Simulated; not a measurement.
# H_i (bond centre, by P) in BP (F-43m), charge 0, part 2 of 2

How does the lattice of BP (F-43m) respond to H_i (bond centre, by P) at charge 0, and which states lie at the filling edge? The model is a cell of 54 host atoms with 1 H put in.

Plane-wave PAW DFT, r2SCAN; relaxation and single points of a defect supercell.

So far. Step 2 (Geometry, r2SCAN): Among the bonds that opened: P10–B35 1.96 to 2.78 Å.

**3. Single point on the relaxed structure**

Level of this step: plane-wave PAW DFT, r2SCAN; single point of a neutral defect supercell on the structure relaxed with r2SCAN; PAW set soft_1.

This run also reports how far each state near the gap is spread, and the spin density at the nuclei.

q0_M1.point/input.yaml

```yaml
crystal:
  checkpoint: "../q0_M1.relax.run"
  host: checkpoint
basis:
  ecutwfc: 500
  xc_grid: 2
hamiltonian:
  xc: r2scan
  pseudopotentials: { kind: paw, paw: { folder: soft_1 } }
kpoints:
  mp_grid: { grid: [2, 2, 2], shift: [0.5, 0.5, 0.5] }
magnetization:
  spin_polarized: true
  initial_magnetization: 1
  spin_locking: { lock_magnetization: hard }
scf:
  occupations: { method: fixed }
  max_iter: 100
output:
  forces: true
  eigenvalues: true
  charged_corrections:
    epsilon: 9.31
    static_epsilon: 9.42
    defect_position: [0.291667, 0.625, 0.625]
  eigenstates: { localisation: true }
  populations: true
  efg: {}
checkpoint:
  read: "../q0_M1.relax.run"
  write: "../q0_M1.point.run"
  compress: false
  write_wavefunctions: false
  write_every: 100000
```

Launch:

```
$ dft run input.yaml --threads 4 --pin off --max-ram 7536MiB --backend cpu --events-out ev --progress --plain --runs-dir out
```

Numbers of over 12 decimals in the logs are rounded to 6 here.

Log:

```text
[...]
crystal.checkpoint: the structure is that of <dir>, a `relax` run, at its step 9: its result, under r2scan at a charge of 0 e; 55 atoms read, 0 with a starting moment; crystal.structure_sha256 for this input is
[...]
Crystal: 55 atoms, lattice volume = 630.129 Å³
Basis set: ecut = 500 eV, 16049 PW (Γ), exchange–correlation on 144×144×144 points (8 copies of the dense FFT grid, shifted against one another)
Bands: 164, of which v1, the nominal top of the filled ones, is band 109 counted from 1 (108 counted from 0)
Symmetry: 1 space group operations
[...]
k-points: 4 of 8 (time reversal used)
[...]
Stability of the state it starts from, as read at its close in the collinear treatment: not read, because the mixer in use, unlike msr1, does not test its closes by its own steps (another_mixer); its run was given moments
Starting moments: Σ|m| = 1 μB on 55 of 55 sites; this step starts from the density that it was given
[...]
SCF iter   1: F=—  HF=-24763.752142 eV  |F-HF|=—  |Δ(HF+E_count)|=         —  Δρ=3.17e-7 (↑3.14e-7 ↓3.17e-7)  dr2=3.09e-9  dr2_τ=1.30e-11  dr2_m=2.11e-12  M=1.000 μB ∫|m|=1.152 μB  β_m=1.20  ethr=4.57e-12  ⟨swp⟩=3.5  Hψ=3074  notcnv=0
[...]
SCF iter   2: F=-24763.752142 eV  HF=-24763.752142 eV  |F-HF|=3.13e-10  |Δ(HF+E_count)|=  4.11e-10  Δρ=2.45e-7 (↑2.45e-7 ↓2.45e-7)  dr2=1.89e-9  dr2_τ=6.89e-12  dr2_m=1.82e-13  M=1.000 μB ∫|m|=1.152 μB  ethr=1.42e-12  ⟨swp⟩=1.6  Hψ=1430  notcnv=0
SCF 1 converged in 2 iterations: F = -24763.752142 eV  dr2 = 1.89e-9
[...]
this state was not tested for a lower state beside it, because the mixer in use, unlike msr1, does not test its closes by its own steps (another_mixer; see scf.mixing.algorithm and scf.lower_state_search)
SCF converged after 2 iterations
Magnetization: 1.0000 μB (109.0000 up, 108.0000 down)
Absolute magnetization: 1.1552 μB (∫|ρ↑−ρ↓|, with the PAW one-centre terms)
[...]
Per-site moments (μB) at R_I (Å): [(0.000586079, 0.809374), (0.000120846, 0.810251), (0.00203376, 0.809510), [... 52 left out ...]
Free energy (F): -24763.752142 eV
[...]
Internal energy: -24763.752142 eV  (E = F + TS)
E sigma→0 (E₀):  -24763.752142 eV
Fermi energy:    10.066824 (↑ 10.066824, ↓ 8.968561) eV
[...]
--- Forces (eV/Å), atoms counted from 1 ---
  atom   1  B     -0.00019488     0.00005972     0.00017851
  atom   2  P     -0.00293472    -0.00043286     0.00041415
  [... 7 atoms left out ...]
  atom  10  P      0.00688674     0.00470513     0.00581056
  [... 1 atom left out ...]
  atom  12  P      0.00108553     0.00240359     0.00558113
  [... 3 atoms left out ...]
  atom  16  P      0.00213650     0.00659483     0.00269654
  atom  17  B      0.00339883     0.00441147     0.00614162
  [... 10 atoms left out ...]
  atom  28  P      0.00547980     0.00165757     0.00095092
  atom  29  B      0.00811625     0.00508665     0.00585074
  [... 3 atoms left out ...]
  atom  33  B      0.00793373     0.00433512     0.00436550
  [... 1 atom left out ...]
  atom  35  B     -0.00732821    -0.00628211    -0.00663795
  [... 11 atoms left out ...]
  atom  47  B     -0.00409196     0.00079194     0.00056088
  [... 7 atoms left out ...]
  atom  55  H      0.01734505     0.01246883     0.01518166
  max |Σ_I F_I| component: 2.62e-3 eV/Å
--- PAW observables at the nuclei: V_zz in 10²¹ V/m², potentials from the cell's mean, atoms counted from 1 ---
  [... 18 lines on atoms farther from the defect left out ...]
  atom  10  P  V_zz =    +4.889088   η = 0.0001   by run symmetry: allowed
            electrostatic potential = -1495.273957 V   contact ρ = 16085.584170 e/Å³   contact ρ_s (e/Å³): all electrons +1.271628, valence +1.151058
  [... 2 lines on atoms farther from the defect left out ...]
  atom  12  P  V_zz =    -0.965041   η = 0.5312   by run symmetry: allowed
[...]
atom  16  P  V_zz =    -0.967002   η = 0.5260   by run symmetry: allowed
[...]
atom  17  B  V_zz =    +0.168235   η = 0.6852   by run symmetry: allowed
[...]
atom  28  P  V_zz =    -0.963314   η = 0.5346   by run symmetry: allowed
[...]
atom  29  B  V_zz =    +0.168957   η = 0.6992   by run symmetry: allowed
[...]
atom  33  B  V_zz =    +0.168558   η = 0.6916   by run symmetry: allowed
[...]
atom  35  B  V_zz =    +0.403623   η = 0.0002   by run symmetry: allowed
[...]
atom  47  B  V_zz =    -0.066480   η = 0.6027   by run symmetry: allowed
[...]
atom  55  H  V_zz =    +2.787189   η = 0.0001   by run symmetry: allowed
[...]
--- Band table (eV; the first three rows and the last of 8) ---
[...]
[... further k-points left out ...]
--- Löwdin populations: 55 sites ---
  site symbol       q [e]    m [muB]
     0      B      3.6366     0.0018
     1      P      4.3013     0.0007
  [... 7 atoms left out ...]
     9      P      4.3203     0.4725
  [... 1 atom left out ...]
    11      P      4.2756    -0.0025
  [... 3 atoms left out ...]
    15      P      4.2758    -0.0026
    16      B      3.6594    -0.0069
  [... 10 atoms left out ...]
    27      P      4.2754    -0.0025
    28      B      3.6593    -0.0069
  [... 3 atoms left out ...]
    32      B      3.6594    -0.0069
  [... 1 atom left out ...]
    34      B      3.5947     0.2132
  [... 11 atoms left out ...]
    46      B      3.6350     0.0040
  [... 7 atoms left out ...]
    54      H      0.9619    -0.0090
  spilling = 0.008528 (of n_electrons = 217.000000)
```

It took 41 s on 4 threads of Intel Xeon Platinum 8259CL at 2.50GHz (Skylake/Cascade Lake), shared host; peak memory 3 GiB; 2.6 min of CPU time.

States next to the filling edge at the first k-point, on the run's own zero (eigenstates.tsv). The participation number counts the atoms that a state is spread over, of 55; bands count from 0.

| spin | band | energy (eV) | occupation | participation | largest share on | share |
| --- | --- | --- | --- | --- | --- | --- |
| down | 102 | 7.691 | 1.00 | 46.8 | B25 | 0.03 |
| down | 103 | 8.018 | 1.00 | 52.3 | B53 | 0.03 |
| down | 104 | 8.018 | 1.00 | 52.3 | B3 | 0.03 |
| down | 105 | 8.185 | 1.00 | 54.1 | B37 | 0.02 |
| down | 106 | 8.969 | 1.00 | 53.3 | B53 | 0.02 |
| down | 107 | 8.969 | 1.00 | 53.3 | B23 | 0.02 |
| down | 108 | 10.579 | 0.00 | 20.1 | P10 | 0.17 |
| down | 109 | 11.060 | 0.00 | 54.2 | P38 | 0.02 |
| down | 110 | 11.060 | 0.00 | 54.2 | P38 | 0.02 |
| down | 111 | 11.185 | 0.00 | 46.1 | B35 | 0.06 |
| down | 112 | 11.410 | 0.00 | 51.3 | P30 | 0.03 |
| up | 103 | 7.999 | 1.00 | 52.6 | B45 | 0.03 |
| up | 104 | 7.999 | 1.00 | 52.6 | B3 | 0.03 |
| up | 105 | 8.146 | 1.00 | 53.7 | B37 | 0.02 |
| up | 106 | 8.951 | 1.00 | 53.2 | B21 | 0.02 |
| up | 107 | 8.951 | 1.00 | 53.2 | B23 | 0.02 |
| up | 108 | 9.838 | 1.00 | 10.7 | P10 | 0.26 |
| up | 109 | 11.047 | 0.00 | 54.2 | P38 | 0.02 |
| up | 110 | 11.047 | 0.00 | 54.2 | P38 | 0.02 |
| up | 111 | 11.058 | 0.00 | 47.8 | B35 | 0.06 |
| up | 112 | 11.397 | 0.00 | 51.3 | P30 | 0.03 |
| up | 113 | 11.397 | 0.00 | 51.3 | P34 | 0.03 |

Under r2SCAN at the first k-point of a 2×2×2 shifted mesh, the highest filled state is spin up, spread over 11 of 55 atoms, and the lowest empty one, 0.74 eV above it, is spin down, spread over 20 of 55 atoms.

Valence electrons by atom (Löwdin), nearest atoms first, with the excess over far atoms of the same element, which can also hold differences between inequivalent host sites (the log counts sites from 0):

| atom | distance from the centre (Å) | electrons | excess |
| --- | --- | --- | --- |
| H55 | 0.08 | 0.962 | - |
| B35 | 1.31 | 3.595 | -0.044 |
| P10 | 1.47 | 4.320 | 0.026 |
| P12 | 2.52 | 4.276 | -0.019 |
| P28 | 2.52 | 4.275 | -0.019 |
| P16 | 2.52 | 4.276 | -0.018 |
| B29 | 2.53 | 3.659 | 0.021 |
| B17 | 2.54 | 3.659 | 0.021 |

The largest moments in the atoms' spheres: P10 0.08, B35 0.04, B53 0.02, B31 0.02, B23 0.02, H55 0.01 μB.

Isotropic hyperfine couplings from the contact spin densities (Fermi contact term with core polarisation, no dipolar part), the largest:

| atom | isotope | distance from the centre (Å) | contact spin density (e/Å³) | A (MHz) |
| --- | --- | --- | --- | --- |
| P10 | 31P | 1.47 | 1.27 | 341.3 |
| P46 | 31P | 4.08 | 0.375 | 100.5 |
| P8 | 31P | 4.08 | 0.374 | 100.4 |
| P4 | 31P | 4.08 | 0.373 | 100.2 |
| B35 | 11B | 1.31 | 0.428 | 91.0 |
| B53 | 11B | 4.07 | 0.130 | 27.7 |
| B31 | 11B | 4.07 | 0.130 | 27.7 |
| B23 | 11B | 4.07 | 0.130 | 27.6 |
| P26 | 31P | 3.35 | 0.0801 | 21.5 |
| P48 | 31P | 3.35 | 0.0801 | 21.5 |

From the caveats of place-levels on the r2SCAN run of this state at a 2×2×2 shifted mesh, each cut to its opening words:

- charge 0 (1 μB): flagged: stability check not made

**4. What came out**

| Item | Value |
| --- | --- |
| charge | 0 |
| total moment | 1.00 μB, locked in the input |
| energy gained in the first finished relaxation of this state as set up | 9.64 eV, from the start as set up |
| largest displacement from the places given at the start | 0.49 Å |
| neighbours of H55 | B 1.22, P 1.55, P 2.46, P 2.46, P 2.47, B 2.59, B 2.59, B 2.60 Å |
| highest filled state at the first k-point | spin up, spread over 11 of 55 atoms |
| lowest empty state at the first k-point | 0.74 eV above it, spin down, spread over 20 of 55 atoms |
| largest contact hyperfine coupling | 341 MHz (31P, P10) |

In words: At charge 0 the cell relaxes by 9.64 eV from its start (a figure that depends in part on that start) in its first finished relaxation; after the last one (r2SCAN) atoms stand up to 0.49 Å from the places given at the start; at the first k-point the highest filled state is spread over 11 of 55 atoms and the lowest empty one lies 0.74 eV above it. place-levels (r2SCAN) holds charge 0 at 1 μB, and puts (+1/0) at 0.71 eV and (0/−1) at 1.53 eV above the valence top, with a gap of 1.41 eV. The energy fell by 9.636 eV from the randomly displaced start; against the sites as typed, P10 ends farthest off, by 0.49 Å, once the mean shift is taken out. Keep in mind: r2SCAN makes the gap too small and tends to spread out bound carriers.

[Logs are printed without paths, hosts, clocks, repeated set-up lines and the standing remarks that a program may print on its own settings, such as how far it seeks lower states.]

[Hosts, paths, dates, database ids (printed as entryN), source tags and the programs' standing remarks are cut or masked in the printed files.]

[A defect's name tells the site on which it was built; relaxed atoms can leave that site.]

[For some hosts the program warned that the k-mesh of the response run may be too coarse for force constants and the static dielectric constant; such warnings are not shown here.]
